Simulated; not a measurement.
# Bands by layer and vacuum level of bilayer GeS2

Aim: the bands that angle-resolved photoemission would see on bilayer GeS2, and the vacuum level.

Calculated with an electronic-structure code; DFT, PBEsol, plane-wave PAW, default files, scalar-relativistic.

## Step 1: The structure

Symmetry: P4_2/nmc, No. 137, tetragonal system. Conventional cell: a = 3.487 Å, b = 3.487 Å, c = 11.380 Å, α = 90.00°, β = 90.00°, γ = 90.00°. Ge has 4 S at 2.24 Å nearest. S has 2 Ge at 2.24 Å nearest. Farther neighbours and most contacts between anions are not listed.

Structure file:

```cif
data_structure
_symmetry_space_group_name_H-M 'P4_2/nmc:1'
_symmetry_Int_Tables_number 137
_cell_length_a 3.4873
_cell_length_b 3.4873
_cell_length_c 11.3804
_cell_angle_alpha 90.000
_cell_angle_beta 90.000
_cell_angle_gamma 90.000
_cell_volume 138.40
loop_
_atom_site_label
_atom_site_type_symbol
_atom_site_symmetry_multiplicity
_atom_site_Wyckoff_symbol
_atom_site_fract_x
_atom_site_fract_y
_atom_site_fract_z
_atom_site_occupancy
Ge1 Ge 2 b 0.50000 0.50000 0.00000 1
S1 S 4 d 0.50000 0.00000 0.12346 1
```

## Step 2: The crystal that the slab is cut from

The crystal itself, as given and without relaxation, is the reference for what the surface changes.

Input file input.yaml:

```yaml
crystal:
  lattice:
    - [3.48734955, 0.0, 0.0]
    - [0.0, 3.48734955, 0.0]
    - [0.0, 0.0, 11.38042621]
  atoms:
    - { symbol: Ge, position: [0.5, 0.5, 0.0] }
    - { symbol: Ge, position: [0.0, 0.0, 0.5] }
    - { symbol: S, position: [0.5, 0.0, 0.12345634] }
    - { symbol: S, position: [0.5, 0.0, 0.62345634] }
    - { symbol: S, position: [0.0, 0.5, 0.37654366] }
    - { symbol: S, position: [0.0, 0.5, 0.87654366] }
kpoints:
  mp_grid: { grid: [8, 8, 2] }
scf:
  occupations: { method: fermi_dirac, width: 0.02 }
  n_extra_bands: 4
hamiltonian:
  xc: pbesol
  pseudopotentials: { kind: paw }
output:
  forces: true
  stress: true
```

Started as:

```bash
> dft run input.yaml --threads 2 --pin off --max-ram 4096MiB --backend cpu --events-out ev --progress --plain --runs-dir out
```

Numbers of over 12 decimals in the logs are rounded to 6 here.

Output:

```text
scf.n_extra_bands = 4 over 26 filled bands (N_el = 52.0): the run solves 30 bands
Engine: dft, aarch64-unknown-linux-gnu
Pseudopotentials: kind: paw
Pseudopotential: Ge, paw, valence charge 14, recommended cutoff 420 eV (normal), Ge.paw
Pseudopotential: S, paw, valence charge 6, recommended cutoff 420 eV (normal), S.paw
Functional definition: PBEsol
  exchange = pbesol_x
  correlation = pbesol_c
Crystal: 6 atoms, lattice volume = 138.404 Å³
Basis set: ecut = 420 eV, 2667 PW (Γ), exchange–correlation on 48×48×160 points (8 copies of the dense FFT grid, shifted against one another)
Bands: 30, of which v1, the nominal top of the filled ones, is band 26 counted from 1 (25 counted from 0)
Symmetry: 16 space group operations
Space group: P42/nmc (ITA 137), of the structure as read, at distance tolerance 5.2e-5 Å
k-points: 30 of 128
Non-local potential: Ge, projectors of the file, l = 0: 2, l = 1: 2, l = 2: 3, l = 3: 1
Non-local potential: S, projectors of the file, l = 0: 2, l = 1: 2, l = 2: 2
PAW form: soft (Blöchl's): semilocal exchange-correlation on the pseudo side does not see the compensation charge
PAW frozen core: Ge, regenerated for the run's functional, and the local potential with it (the file was generated under x = pbe(κ = 0.804, μ = 0.219515), c = pbe(β = 0.066725))
PAW frozen core: S, regenerated for the run's functional, and the local potential with it (the file was generated under x = pbe(κ = 0.804, μ = 0.219515), c = pbe(β = 0.066725))
PAW one-centre angular grid: Ge, 590 points (default); XC on 64 Gauss nodes
PAW one-centre angular grid: S, 110 points (default); XC on 64 Gauss nodes
Initial density: superposition of atomic densities (neutral atoms: chi_scale 0, normalization atom), corrected by the library's trained network
Initial wavefunctions: pseudopotential atomic-orbital guess
Functional: x = pbesol(κ = 0.804, μ = 0.123457), c = pbesol(β = 0.046)
SCF iter   1: F=—  HF=-12048.351219 eV  |F-HF|=—  |Δ(HF+E_count)|=         —  Δρ=3.77e-3  dr2=3.18e-2  ethr=1.77e-3  ⟨swp⟩=6.3  Hψ=3987  notcnv=0
preconditioner: auto → Resta (q_TF=auto, 2.318 Å⁻¹)  ε∞=5.0  [insulator: Δε(μ)=0.987 eV  Ē_g=8.926 eV  σ=0.020 eV  W_gap=1.00  n_scr=28 (ndim 8)  ℏωp=17.9 eV  f_vac=0.026  D(μ)=0.00/eV (n_scr^D=0)  ε∞_Penn≈5.0]
SCF iter   2: F=—  HF=-12048.341856 eV  |F-HF|=—  |Δ(HF+E_count)|=   9.36e-3  Δρ=1.65e-3  dr2=4.80e-3  ethr=6.12e-5  ⟨swp⟩=2.6  Hψ=1571  notcnv=0
SCF iter   3: F=—  HF=-12048.341273 eV  |F-HF|=—  |Δ(HF+E_count)|=   5.83e-4  Δρ=4.96e-4  dr2=2.93e-4  ethr=9.24e-6  ⟨swp⟩=2.0  Hψ=1757  notcnv=0
SCF iter   4: F=—  HF=-12048.341213 eV  |F-HF|=—  |Δ(HF+E_count)|=   6.07e-5  Δρ=2.27e-4  dr2=9.35e-5  ethr=5.63e-7  ⟨swp⟩=2.1  Hψ=1481  notcnv=0
SCF iter   5: F=—  HF=-12048.341548 eV  |F-HF|=—  |Δ(HF+E_count)|=   3.36e-4  Δρ=6.92e-5  dr2=7.92e-6  ethr=1.80e-7  ⟨swp⟩=2.0  Hψ=1155  notcnv=0
SCF iter   6: F=—  HF=-12048.341554 eV  |F-HF|=—  |Δ(HF+E_count)|=   5.49e-6  Δρ=1.19e-5  dr2=2.46e-7  ethr=1.52e-8  ⟨swp⟩=2.0  Hψ=1680  notcnv=0
SCF iter   7: F=-12048.341554 eV  HF=-12048.341554 eV  |F-HF|=1.84e-8  |Δ(HF+E_count)|=   5.14e-7  Δρ=3.23e-6  dr2=1.52e-8  ethr=1.92e-10  ⟨swp⟩=4.0  Hψ=3061  notcnv=0
SCF 1 converged in 7 iterations: F = -12048.341554 eV  dr2 = 1.52e-8
  greatest PAW one-centre occupation: 0.998 electrons in one spin orbital (limit 2), on the Ge atom at site 1 (counted from 0), in its partial waves of l = 2
SCF converged after 7 iterations
Free energy (F): -12048.341554 eV
Harris-Foulkes:  -12048.341554 eV  (|F-HF|=1.84e-8)
Internal energy: -12048.341554 eV  (E = F + TS)
E sigma→0 (E₀):  -12048.341554 eV
Fermi energy:    5.654331 eV
--- Per-component energies (eV) ---
  E_band       = -424.496937
  E_kinetic    = 646.310778
  E_local      = -6634.525421  (includes V_loc(G=0)·N_el)
  E_nonlocal   = 960.438557
  E_hartree    = 2866.081052
  E_xc         = -531.531815
  E_vxc        = -475.198504  (∫ρ·V_xc dr)
  E_paw        = -6299.302768  (= ΣΔE_a)
  E_vpaw       = -653.681998  (= ΣTr[D̂ρ^β])
  E_aug_tail   = 0.000525  (compensation charges beyond the density's cutoff)
  E_ewald      = -3057.896131
  E_core_change = 2.083670  (= ΣΔE_core)
  E_smearing   = -0.000000  (= −TS)
  E_closure    = -0.000000  (closes the sum)
  Σ components = -12048.341554   (vs F -12048.341554, Δ=0.00e0)
--- Forces (eV/Å), atoms counted from 1 ---
  atom   1  Ge     0.00000000     0.00000000     0.00000000
  atom   2  Ge     0.00000000     0.00000000    -0.00000000
  atom   3  S      0.00000000     0.00000000     0.15762580
  atom   4  S      0.00000000     0.00000000     0.15762580
  atom   5  S      0.00000000     0.00000000    -0.15762580
  atom   6  S      0.00000000     0.00000000    -0.15762580
  max |Σ_I F_I| component: 1.94e-16 eV/Å
--- Stress (GPa, compression-positive) ---
       -0.480637       0.000000       0.000000
        0.000000      -0.480637       0.000000
        0.000000       0.000000       0.660324
  P = ⅓ Tr σ = -0.1003 GPa (-1.003 kbar)
```

It took 2.7 s on 2 threads of Arm Neoverse V2, shared host; peak memory 0.42 GiB.

This step gave:

| Item | Value |
| --- | --- |
| free energy | -12048.3416 eV |
| Fermi energy | 5.654 eV |
| gap by band count | 1.030 eV |
| symmetry operations | 16 |
| pressure | -0.1003 GPa |

The largest force, 0.16 eV/Å, shows that the atoms would still move at this level, mesh and basis.

## Step 3: Relaxation

System of this step: GeS2. The cell holds 6 atoms: 4 S and 2 Ge. Its edges and angles: a = 3.487 Å, b = 3.487 Å, c = 23.500 Å, α = 90.0°, β = 90.0°, γ = 90.0°. It derives from GeS2. How the cell was made: sheets cut from a layered crystal; 2 sheets. Regions: L1, 1 atom (1 S); L2, 1 atom (1 Ge); L3, 1 atom (1 S); rest, 3 atoms (2 S and 1 Ge). Vacuum lies along c.

The cut or typed positions aren't at rest, and spectra shift with geometry, so the relaxation comes first. A dispersion term is on, which sets the spacing of the sheets.

Input file input.yaml:

```yaml
crystal:
  lattice:
    - [3.48734955, 0.0, 0.0]
    - [0.0, 3.48734955, 0.0]
    - [0.0, 0.0, 23.5001846401]
  atoms:
    - { symbol: S, position: [0.5, 0.0, 0.680853571] }
    - { symbol: Ge, position: [0.5, 0.5, 0.621067413] }
    - { symbol: S, position: [0.0, 0.5, 0.561281254] }
    - { symbol: S, position: [0.5, 0.0, 0.438718746] }
    - { symbol: Ge, position: [0.0, 0.0, 0.378932587] }
    - { symbol: S, position: [0.0, 0.5, 0.319146429] }
kpoints:
  mp_grid: { grid: [6, 6, 1] }
scf:
  occupations: { method: fermi_dirac, width: 0.02 }
  n_extra_bands: 8
hamiltonian:
  xc: pbesol
  pseudopotentials: { kind: paw }
  dispersion: d3bj
output:
  forces: true
  write_potential: true
  volumetric_format: []
relax:
  f_tol: 0.03
  max_steps: 45
```

Output:

```text
[...]
Crystal: 6 atoms, lattice volume = 285.800 Å³
Basis set: ecut = 420 eV, 5539 PW (Γ), exchange–correlation on 48×48×320 points (8 copies of the dense FFT grid, shifted against one another)
Bands: 34, of which v1, the nominal top of the filled ones, is band 26 counted from 1 (25 counted from 0)
Symmetry: 8 space group operations
[...]
k-points: 16 of 36
[...]
SCF iter   1: F=—  HF=-12049.382743 eV  |F-HF|=—  |Δ(HF+E_count)|=         —  Δρ=2.57e-3  dr2=3.26e-2  ethr=1.77e-3  ⟨swp⟩=8.1  Hψ=2744  notcnv=0
[...]
SCF iter   6: F=-12049.374742 eV  HF=-12049.374740 eV  |F-HF|=2.53e-6  |Δ(HF+E_count)|=   7.99e-6  Δρ=2.31e-5  dr2=1.39e-6  ethr=4.33e-8  ⟨swp⟩=10.9  Hψ=4761  notcnv=0
SCF 1 converged in 6 iterations: F = -12049.374742 eV  dr2 = 1.39e-6
[...]
relax step   1: F+E_penalty+E_count = -12049.37474233 eV  Δ(F+E_penalty+E_count) = +0.000e0 eV  max|allowed force component| = 1.754e-1 eV/Å  Δτ_max = 0.0000 Å  (6 SCF iters, dr2 threshold 2.25e-5 eV, accepted)
[...]
iter 1 solved again at ethr=4.96e-4 eV; its pass at ethr=3.10e-3 eV (dr2=2.58e-1 eV) is discarded
[...]
SCF iter   6: F=-12049.421638 eV  HF=-12049.421639 eV  |F-HF|=1.08e-7  |Δ(HF+E_count)|=   2.05e-5  Δρ=2.40e-5  dr2=1.62e-6  ethr=3.70e-9  ⟨swp⟩=10.0  Hψ=4388  notcnv=0
SCF 2 converged in 6 iterations: F = -12049.421638 eV  dr2 = 1.62e-6
relax step   2: F+E_penalty+E_count = -12049.42163843 eV  Δ(F+E_penalty+E_count) = -4.690e-2 eV  max|allowed force component| = 4.275e-2 eV/Å  Δτ_max = 0.1949 Å  (6 SCF iters, dr2 threshold 1.92e-6 eV, accepted)
[...]
SCF iter   8: F=-12049.414609 eV  HF=-12049.414609 eV  |F-HF|=2.78e-8  |Δ(HF+E_count)|=   1.86e-7  Δρ=2.43e-6  dr2=1.91e-8  ethr=1.92e-10  ⟨swp⟩=9.8  Hψ=3619  notcnv=0
SCF 3 converged in 8 iterations: F = -12049.414609 eV  dr2 = 1.91e-8
relax step   3: F+E_penalty+E_count = -12049.41460938 eV  Δ(F+E_penalty+E_count) = +7.029e-3 eV  max|allowed force component| = 1.325e-1 eV/Å  Δτ_max = 0.1950 Å  (8 SCF iters, rejected (line search))
SCF iter   1: F=—  HF=-12049.445748 eV  |F-HF|=—  |Δ(HF+E_count)|=         —  Δρ=8.22e-3  dr2=1.03e-1  ethr=1.95e-3  ⟨swp⟩=4.9  Hψ=1638  notcnv=0  defer=6
[...]
SCF iter   8: F=-12049.429049 eV  HF=-12049.429049 eV  |F-HF|=2.49e-8  |Δ(HF+E_count)|=   9.02e-8  Δρ=2.60e-6  dr2=1.57e-8  ethr=1.92e-10  ⟨swp⟩=9.0  Hψ=3717  notcnv=0
SCF 4 converged in 8 iterations: F = -12049.429049 eV  dr2 = 1.57e-8
relax step   4: F+E_penalty+E_count = -12049.42904950 eV  Δ(F+E_penalty+E_count) = -7.411e-3 eV  max|allowed force component| = 7.977e-3 eV/Å  Δτ_max = 0.0770 Å  (8 SCF iters, accepted)
NSCF: frozen V_eff on 16 k-points
the band table was solved once a step of the walk had ended and its energy, with any forces and stress, was formed, with the checks that follow a solve (3056 applications of the Hamiltonian). They found nothing against the state; the energy, forces and stress were not computed again (output.eigenvalues in the input reference)
WARN: The output density's exchange-correlation potential varies sharply where the density is thin. Do not read a vacuum level from v_tot or v_xc, or from such a field of the output density. On a cell that repeats whose density bears no net charge and no dipole along the vacuum's axis use v_es (v_loc + v_h of the components); under efield.dipole_correction with no amplitude use v_es + v_field, which holds any externa [...]
SCF converged after 8 iterations
Free energy (F): -12049.429049 eV
[...]
Internal energy: -12049.429049 eV  (E = F + TS)
E sigma→0 (E₀):  -12049.429049 eV
Fermi energy:    0.193436 eV
[...]
--- Forces (eV/Å), atoms counted from 1 ---
  atom   1  S      0.00000000     0.00000000    -0.00236469
  atom   2  Ge     0.00000000     0.00000000    -0.00635656
  atom   3  S      0.00000000     0.00000000    -0.00797682
  atom   4  S      0.00000000     0.00000000     0.00797682
  atom   5  Ge     0.00000000     0.00000000     0.00635656
  atom   6  S      0.00000000     0.00000000     0.00236469
  max |Σ_I F_I| component: 5.05e-29 eV/Å
--- Band table (eV; the first three rows and the last of 16) ---
  k-point 0: bands = [... 22 lower, -1.2483, -0.9137, -0.7681, -0.5876, 0.7788, 1.2193, 1.4915, 1.5865, ... 4 higher]
  k-point 1: bands = [... 22 lower, -1.8744, -1.1881, -0.7975, -0.6942, 1.0990, 1.5776, 2.8646, 3.0511, ... 4 higher]
  k-point 2: bands = [... 22 lower, -2.5438, -1.6441, -0.5457, -0.5253, 1.0392, 1.6223, 3.5307, 3.7692, ... 4 higher]
  k-point 15: bands = [... 22 lower, -3.4487, -3.4487, -2.3009, -2.3009, 1.5261, 1.5261, 2.2211, 2.2211, ... 4 higher]
--- Relaxed structure (4 steps of the walk, 3 accepted, 0 SCFs on fresh bases) ---
  F+E_penalty+E_count = -12049.42904950 eV   max|allowed force component| = 7.977e-3 eV/Å
  atoms:
    - { symbol: S, position: [0.500000, 0.0, 0.669980] }
    - { symbol: Ge, position: [0.500000, 0.500000, 0.609988] }
    - { symbol: S, position: [0.0, 0.500000, 0.549938] }
    - { symbol: S, position: [0.500000, 0.0, 0.450062] }
    - { symbol: Ge, position: [0.0, 0.0, 0.390012] }
    - { symbol: S, position: [0.0, 0.500000, 0.330020] }
```

The job ended after 14 s (2 threads; peak memory 0.55 GiB; 27 s of CPU time).

Relaxation path:

```tsv
step	energy less that of the first step (eV)	largest force component (eV/Å)
1	0.0000	0.1754
2	-0.0469	0.0428
3	-0.0399	0.1325
4	-0.0543	0.0080
```

Relaxation step 3 was tried and not accepted.

Forces are held to the 8 operations that the run works with; a distortion that breaks them can't arise in this run.

The atoms that moved most (Å):

```tsv
atom	dx	dy	dz	length
S4	0.000	0.000	0.267	0.267
S3	0.000	0.000	-0.267	0.267
Ge2	0.000	0.000	-0.260	0.260
Ge5	0.000	0.000	0.260	0.260
S1	0.000	0.000	-0.256	0.256
S6	0.000	0.000	0.256	0.256
```

Final coordinates:

```xyz
6
Lattice="3.4873 0.0000 0.0000 0.0000 3.4873 0.0000 0.0000 0.0000 23.5002" Properties=species:S:1:pos:R:3
S     1.7437    0.0000   15.7446
Ge    1.7437    1.7437   14.3348
S     0.0000    1.7437   12.9236
S     1.7437    0.0000   10.5766
Ge    0.0000    0.0000    9.1654
S     0.0000    1.7437    7.7555
```

A gap read on the k-mesh alone can miss the band edges.

This step gave:

```yaml
free_energy: -12049.4290 eV
fermi_energy: 0.1934 eV
symmetry_operations: 8
gap_on_the_k_mesh: 1.195 eV
ionisation_potential_upper_face: 5.662 eV
upper_vacuum_level_less_the_lowest_empty_level_kohn_sham_affinity: 4.467 eV
ionisation_potential_lower_face: 5.662 eV
```

The relaxation ends 9.1 meV an atom lower, with a largest force component of 0.0080 eV/Å.

## Step 4: Bands by layer

The main run: bands along the zone's path, each state's share in the top and middle regions, the DOS and the planar potential.

Input file input.yaml:

```yaml
crystal:
  lattice:
    - [3.48734955, 0.0, 0.0]
    - [0.0, 3.48734955, 0.0]
    - [0.0, 0.0, 23.5001846401]
  atoms:
    - { symbol: S, position: [0.5, 0.0, 0.6699796328] }
    - { symbol: Ge, position: [0.5, 0.5, 0.6099878731] }
    - { symbol: S, position: [0.0, 0.5, 0.5499375558] }
    - { symbol: S, position: [0.5, 0.0, 0.4500624442] }
    - { symbol: Ge, position: [0.0, 0.0, 0.3900121269] }
    - { symbol: S, position: [0.0, 0.5, 0.3300203672] }
kpoints:
  mp_grid: { grid: [8, 8, 1] }
scf:
  occupations: { method: fermi_dirac, width: 0.02 }
  n_extra_bands: 8
hamiltonian:
  xc: pbesol
  pseudopotentials: { kind: paw }
output:
  forces: true
  write_potential: true
  volumetric_format: []
  efg: { contact_densities: true }
  dos:
    projected: true
    de: 0.05
    e_range: [-30, 12]
    method: { smearing: { sigma: 0.12, scheme: gaussian } }
  eigenstates:
    kpoints:
      - [0.5, 0.5, 0.0]
      - [0.475, 0.475, 0.0]
      - [0.45, 0.45, 0.0]
      - [0.425, 0.425, 0.0]
      - [0.4, 0.4, 0.0]
      - [0.375, 0.375, 0.0]
      # [... 40 more points ...]
      - [0.5, 0.42857143, 0.0]
      - [0.5, 0.46428571, 0.0]
    e_range: [-8.0, 6.0]
    unfold:
      supercell_matrix: [[1, 0, 0], [0, 1, 0], [0, 0, 1]]
      layers:
        axis: 3
        edges: [0.148935, 0.408826, 0.45516, 0.54484, 0.591174, 0.851065]
```

Output:

```text
[...]
Crystal: 6 atoms, lattice volume = 285.800 Å³
Basis set: ecut = 420 eV, 5539 PW (Γ), exchange–correlation on 48×48×320 points (8 copies of the dense FFT grid, shifted against one another)
Bands: 34, of which v1, the nominal top of the filled ones, is band 26 counted from 1 (25 counted from 0)
Symmetry: 8 space group operations
[...]
k-points: 25 of 64
[...]
SCF iter   1: F=—  HF=-12048.295625 eV  |F-HF|=—  |Δ(HF+E_count)|=         —  Δρ=2.70e-3  dr2=3.36e-2  ethr=1.77e-3  ⟨swp⟩=7.9  Hψ=4233  notcnv=0  defer=2
[...]
SCF iter   7: F=-12048.287282 eV  HF=-12048.287282 eV  |F-HF|=1.08e-7  |Δ(HF+E_count)|=   3.79e-7  Δρ=3.84e-6  dr2=3.53e-8  ethr=1.92e-10  ⟨swp⟩=15.2  Hψ=6865  notcnv=0
SCF 1 converged in 7 iterations: F = -12048.287282 eV  dr2 = 3.53e-8
[...]
WARN: The input density's exchange-correlation potential varies sharply where the density is thin. Do not read a vacuum level from v_tot or v_xc, or from such a field of the output density. On a cell that repeats whose density bears no net charge and no dipole along the vacuum's axis use v_es (v_loc + v_h of the components); under efield.dipole_correction with no amplitude use v_es + v_field, which holds any external [...]
SCF converged after 7 iterations
Free energy (F): -12048.287282 eV
[...]
Internal energy: -12048.287282 eV  (E = F + TS)
E sigma→0 (E₀):  -12048.287282 eV
Fermi energy:    0.192432 eV
[...]
--- Forces (eV/Å), atoms counted from 1 ---
  atom   1  S      0.00000000     0.00000000     0.05311458
  atom   2  Ge     0.00000000     0.00000000     0.04779414
  atom   3  S      0.00000000     0.00000000     0.01615281
  atom   4  S      0.00000000     0.00000000    -0.01615281
  atom   5  Ge     0.00000000     0.00000000    -0.04779414
  atom   6  S      0.00000000     0.00000000    -0.05311458
  max |Σ_I F_I| component: 0.00e0 eV/Å
--- PAW observables at the nuclei: V_zz in 10²¹ V/m², potentials from the cell's mean, atoms counted from 1 ---
  atom   1  S  V_zz =   -20.516422   η = 0.4874   by run symmetry: allowed
            electrostatic potential = -1625.145141 V   contact ρ = 19703.895716 e/Å³
  atom   2  Ge V_zz =    +0.519431   η = 0.4149   by run symmetry: allowed
            electrostatic potential = -4311.120005 V   contact ρ = 209835.855098 e/Å³
  atom   3  S  V_zz =   -20.183661   η = 0.4600   by run symmetry: allowed
            electrostatic potential = -1625.075807 V   contact ρ = 19704.703024 e/Å³
  atom   4  S  V_zz =   -20.183661   η = 0.4600   by run symmetry: allowed
            electrostatic potential = -1625.075807 V   contact ρ = 19704.703024 e/Å³
  atom   5  Ge V_zz =    +0.519431   η = 0.4149   by run symmetry: allowed
            electrostatic potential = -4311.120005 V   contact ρ = 209835.855098 e/Å³
  atom   6  S  V_zz =   -20.516422   η = 0.4874   by run symmetry: allowed
            electrostatic potential = -1625.145141 V   contact ρ = 19703.895716 e/Å³
--- Band table (eV; the first three rows and the last of 25) ---
  k-point 0: bands = [... 22 lower, -1.2508, -0.9162, -0.7707, -0.5901, 0.7775, 1.2182, 1.4901, 1.5855, ... 4 higher]
  k-point 1: bands = [... 22 lower, -1.6597, -1.0026, -0.8489, -0.7280, 1.0519, 1.5336, 2.2862, 2.4783, ... 4 higher]
  k-point 2: bands = [... 22 lower, -2.2502, -1.4631, -0.6773, -0.6170, 1.1008, 1.6472, 3.5439, 3.7246, ... 4 higher]
  k-point 24: bands = [... 22 lower, -3.4507, -3.4507, -2.3032, -2.3032, 1.5237, 1.5237, 2.2197, 2.2197, ... 4 higher]
```

It took 15 s on 2 threads; peak memory 0.65 GiB; 30 s of CPU time.

This step gave:

```
free energy                                                         : -12048.2873 eV
Fermi energy                                                        : 0.1924 eV
gap on the k-mesh                                                   : 1.196 eV
zero of energy                                                      : valence-band maximum
share of occupied states in no projected shell                      : 0.0057 of the occupied states in the window
ionisation potential, upper face                                    : 5.666 eV
upper vacuum level less the lowest empty level (Kohn–Sham affinity) : 4.469 eV
ionisation potential, lower face                                    : 5.666 eV
```

(Continued in part 2 of 3.)

[Logs are printed without paths, hosts, clocks, repeated set-up lines and the standing remarks that a program may print on its own settings, such as how far it seeks lower states.]

[Hosts, paths, dates, database ids (printed as entryN), source tags and the programs' standing remarks are cut or masked in the printed files.]

[Maps of the electrostatic potential energy from the program leave out the sawtooth potential of an applied field or a dipole correction, so their vacuum need not be flat; work functions include it.]
